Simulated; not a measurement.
# Preparing GaN (F-43m) as a host crystal, part 2 of 2

Before any defect goes in: GaN (F-43m) at rest, and how it screens a charge.

Plane-wave PAW DFT, r2SCAN; relaxation of the host's cell and atoms; PAW set soft_1 (the session's first sound run).

So far, mean electronic dielectric tensor: step 3 (dielectric tensors of the host) 6.00.

### 5. Defect free supercell at the zone centre

Level of this step: plane-wave PAW DFT, r2SCAN; single point of the defect-free host, a test of the k-point sampling; PAW set soft_1.

The supercell is run at the zone centre, to see how far that sampling misses the dense mesh.

System of this step: GaN (F-43m). The cell holds 54 atoms: 27 Ga and 27 N. Its edges and angles: a = 9.542 Å, b = 9.542 Å, c = 9.542 Å, α = 60.0°, β = 60.0°, γ = 60.0°.

pristine.sampling_gamma/input.yaml reads:

```yaml
crystal:
  lattice:
    - [0.0, 6.7472908487, 6.7472908487]
    - [6.7472908487, 0.0, 6.7472908487]
    - [6.7472908487, 6.7472908487, 0.0]
  atoms:
    - { symbol: Ga, position: [0.0, 0.0, 0.0] }
    - { symbol: "N", position: [0.0833333333, 0.0833333333, 0.0833333333] }
    - { symbol: Ga, position: [0.0, 0.0, 0.3333333333] }
    - { symbol: "N", position: [0.0833333333, 0.0833333333, 0.4166666667] }
    - { symbol: Ga, position: [0.0, 0.0, 0.6666666667] }
    - { symbol: "N", position: [0.0833333333, 0.0833333333, 0.75] }
    - { symbol: Ga, position: [0.0, 0.3333333333, 0.0] }
    - { symbol: "N", position: [0.0833333333, 0.4166666667, 0.0833333333] }
    - { symbol: Ga, position: [0.0, 0.3333333333, 0.3333333333] }
    - { symbol: "N", position: [0.0833333333, 0.4166666667, 0.4166666667] }
    - { symbol: Ga, position: [0.0, 0.3333333333, 0.6666666667] }
    - { symbol: "N", position: [0.0833333333, 0.4166666667, 0.75] }
    - { symbol: Ga, position: [0.0, 0.6666666667, 0.0] }
    - { symbol: "N", position: [0.0833333333, 0.75, 0.0833333333] }
    - { symbol: Ga, position: [0.0, 0.6666666667, 0.3333333333] }
    - { symbol: "N", position: [0.0833333333, 0.75, 0.4166666667] }
    - { symbol: Ga, position: [0.0, 0.6666666667, 0.6666666667] }
    - { symbol: "N", position: [0.0833333333, 0.75, 0.75] }
    - { symbol: Ga, position: [0.3333333333, 0.0, 0.0] }
    - { symbol: "N", position: [0.4166666667, 0.0833333333, 0.0833333333] }
    - { symbol: Ga, position: [0.3333333333, 0.0, 0.3333333333] }
    - { symbol: "N", position: [0.4166666667, 0.0833333333, 0.4166666667] }
    - { symbol: Ga, position: [0.3333333333, 0.0, 0.6666666667] }
    - { symbol: "N", position: [0.4166666667, 0.0833333333, 0.75] }
    - { symbol: Ga, position: [0.3333333333, 0.3333333333, 0.0] }
    - { symbol: "N", position: [0.4166666667, 0.4166666667, 0.0833333333] }
    - { symbol: Ga, position: [0.3333333333, 0.3333333333, 0.3333333333] }
    - { symbol: "N", position: [0.4166666667, 0.4166666667, 0.4166666667] }
    - { symbol: Ga, position: [0.3333333333, 0.3333333333, 0.6666666667] }
    - { symbol: "N", position: [0.4166666667, 0.4166666667, 0.75] }
    - { symbol: Ga, position: [0.3333333333, 0.6666666667, 0.0] }
    - { symbol: "N", position: [0.4166666667, 0.75, 0.0833333333] }
    - { symbol: Ga, position: [0.3333333333, 0.6666666667, 0.3333333333] }
    - { symbol: "N", position: [0.4166666667, 0.75, 0.4166666667] }
    - { symbol: Ga, position: [0.3333333333, 0.6666666667, 0.6666666667] }
    - { symbol: "N", position: [0.4166666667, 0.75, 0.75] }
    - { symbol: Ga, position: [0.6666666667, 0.0, 0.0] }
    - { symbol: "N", position: [0.75, 0.0833333333, 0.0833333333] }
    - { symbol: Ga, position: [0.6666666667, 0.0, 0.3333333333] }
    - { symbol: "N", position: [0.75, 0.0833333333, 0.4166666667] }
    - { symbol: Ga, position: [0.6666666667, 0.0, 0.6666666667] }
    - { symbol: "N", position: [0.75, 0.0833333333, 0.75] }
    - { symbol: Ga, position: [0.6666666667, 0.3333333333, 0.0] }
    - { symbol: "N", position: [0.75, 0.4166666667, 0.0833333333] }
    - { symbol: Ga, position: [0.6666666667, 0.3333333333, 0.3333333333] }
    - { symbol: "N", position: [0.75, 0.4166666667, 0.4166666667] }
    - { symbol: Ga, position: [0.6666666667, 0.3333333333, 0.6666666667] }
    - { symbol: "N", position: [0.75, 0.4166666667, 0.75] }
    - { symbol: Ga, position: [0.6666666667, 0.6666666667, 0.0] }
    - { symbol: "N", position: [0.75, 0.75, 0.0833333333] }
    - { symbol: Ga, position: [0.6666666667, 0.6666666667, 0.3333333333] }
    - { symbol: "N", position: [0.75, 0.75, 0.4166666667] }
    - { symbol: Ga, position: [0.6666666667, 0.6666666667, 0.6666666667] }
    - { symbol: "N", position: [0.75, 0.75, 0.75] }
basis:
  ecutwfc: 500
  xc_grid: 2
hamiltonian:
  xc: r2scan
  pseudopotentials: { kind: paw, paw: { folder: soft_1 } }
kpoints:
  mp_grid: { grid: [1, 1, 1] }
scf:
  occupations: { method: fermi_dirac, width: 0.01 }
  max_iter: 100
  lower_state_search: "off"
checkpoint:
  write: "../pristine.sampling_gamma.run"
  compress: false
  write_wavefunctions: false
  write_every: 100000
```

The run is started by

```
> dft run input.yaml --threads 32 --pin off --max-ram 84787MiB --backend cuda --events-out ev --progress --plain --runs-dir out --max-vram 78GiB
```

Numbers of over 12 decimals in the logs are rounded to 6 here.

Output:

```text
[...]
GPU FFT provider: cuFFT
GPU libraries: cuBLAS 13.8.1, cuFFT 12.4.0, cuSOLVER 12.3.2
[...]
Crystal: 54 atoms, lattice volume = 614.353 Å³
Basis set: ecut = 500 eV, 15593 PW (Γ), exchange–correlation on 144×144×144 points (8 copies of the dense FFT grid, shifted against one another)
Bands: 297, of which v1, the nominal top of the filled ones, is band 243 counted from 1 (242 counted from 0)
Symmetry: 648 space group operations
[...]
k-points: 1
[...]
GPU buffer pool allocated for 373248 grid points (all kernels)
[...]
SCF iter   1: F=-112727.109717 eV  HF=-112769.737720 eV  |Δ(HF+E_count)|=         —  Δρ=1.21e-1  dr2=7.51e1  dr2_τ=8.78e0  Hψ=867
[...]
SCF iter   3: F=-112754.321215 eV  HF=-112754.503874 eV  |Δ(HF+E_count)|=    1.15e0  Δρ=1.87e-2  dr2=1.61e0  dr2_τ=1.01e-1  Hψ=342
automatic band count: iteration 3 solves 281 bands in place of 297: the levels show a gap, and the empty bands left out lie too high to hold charge; the band table lists the bands solved (type scf.n_extra_bands for more)
SCF iter   4: F=-112754.480083 eV  HF=-112754.457390 eV  |Δ(HF+E_count)|=   4.65e-2  Δρ=3.60e-3  dr2=4.91e-2  dr2_τ=2.58e-3  Hψ=342
[...]
SCF iter   9: F=-112754.489043 eV  HF=-112754.489043 eV  |Δ(HF+E_count)|=   1.21e-6  Δρ=3.75e-6  dr2=5.16e-8  dr2_τ=1.25e-9  Hψ=775
SCF 1 converged in 9 iterations: F = -112754.489043 eV  dr2 = 5.16e-8
[...]
SCF converged after 9 iterations
Free energy (F): -112754.489043 eV
[...]
Internal energy: -112754.489043 eV  (E = F + TS)
E sigma→0 (E₀):  -112754.489043 eV
Fermi energy:    10.656260 eV
[...]
```

Wall time 3.4 s (1 × NVIDIA GB200 with 32 threads of Arm Neoverse V2, shared host); peak memory 1.2 GiB.

### 6. Defect free supercell at the quarter point

The supercell is run at one point off the zone centre, to see how far that sampling misses the dense mesh.

pristine.sampling_quarter/input.yaml, as its differences from pristine.sampling_gamma/input.yaml of step 5:

```diff
@@ -67,3 +67,3 @@
 kpoints:
-  mp_grid: { grid: [1, 1, 1] }
+  mp_grid: { grid: [1, 1, 1], shift: [0.25, 0.25, 0.25] }
 scf:
@@ -73,3 +73,3 @@
 checkpoint:
-  write: "../pristine.sampling_gamma.run"
+  write: "../pristine.sampling_quarter.run"
   compress: false
```

Output:

```text
[...]
GPU FFT provider: cuFFT
GPU libraries: cuBLAS 13.8.1, cuFFT 12.4.0, cuSOLVER 12.3.2
[...]
Crystal: 54 atoms, lattice volume = 614.353 Å³
Basis set: ecut = 500 eV, 15593 PW (Γ), exchange–correlation on 144×144×144 points (8 copies of the dense FFT grid, shifted against one another)
Bands: 297, of which v1, the nominal top of the filled ones, is band 243 counted from 1 (242 counted from 0)
Symmetry: 162 space group operations
k-points: 1
[...]
GPU buffer pool allocated for 373248 grid points (all kernels)
[...]
SCF iter   1: F=-112733.044734 eV  HF=-112772.471901 eV  |Δ(HF+E_count)|=         —  Δρ=1.18e-1  dr2=7.03e1  dr2_τ=8.19e0  Hψ=936
[...]
SCF iter   9: F=-112758.556231 eV  HF=-112758.556231 eV  |Δ(HF+E_count)|=   1.26e-6  Δρ=4.00e-6  dr2=6.50e-8  dr2_τ=1.48e-9  Hψ=814
SCF 1 converged in 9 iterations: F = -112758.556231 eV  dr2 = 6.50e-8
[...]
SCF converged after 9 iterations
Free energy (F): -112758.556231 eV
[...]
Internal energy: -112758.556231 eV  (E = F + TS)
E sigma→0 (E₀):  -112758.556231 eV
Fermi energy:    10.877720 eV
[...]
```

Run time: 3.3 s. Hardware: 1 × NVIDIA GB200 with 32 threads; peak memory 1.4 GiB.

### 7. Summary of results

```yaml
primitive_cell_vectors_lengths: 3.181, 3.181, 3.181 Å
electronic_dielectric_constant: 6.00
static_dielectric_constant: 10.56
gap_on_the_k_mesh_of_the_response_run_pbesol: 1.70 eV
energy_an_atom_at_the_zone_centre_alone_less_that_on_the_dense_mesh: 0.142 eV
energy_an_atom_at_one_point_at_less_that_on_the_dense_mesh: 0.067 eV
```

**Reading.** The k-mesh can miss the band edges, so this gap is an upper bound at this level. All at zero temperature.

[Logs are printed without paths, hosts, clocks, repeated set-up lines and the standing remarks that a program may print on its own settings, such as how far it seeks lower states.]

[Hosts, paths, dates, database ids (printed as entryN), source tags and the programs' standing remarks are cut or masked in the printed files.]

[Runs of the host that timed out are not shown.]

[For some hosts the program warned that the k-mesh of the response run may be too coarse for force constants and the static dielectric constant; such warnings are not always shown.]

[The program warned that the k-mesh of a response run behind this text may be too coarse: force constants, and the static dielectric constant and all else formed from them, are not shown converged.]
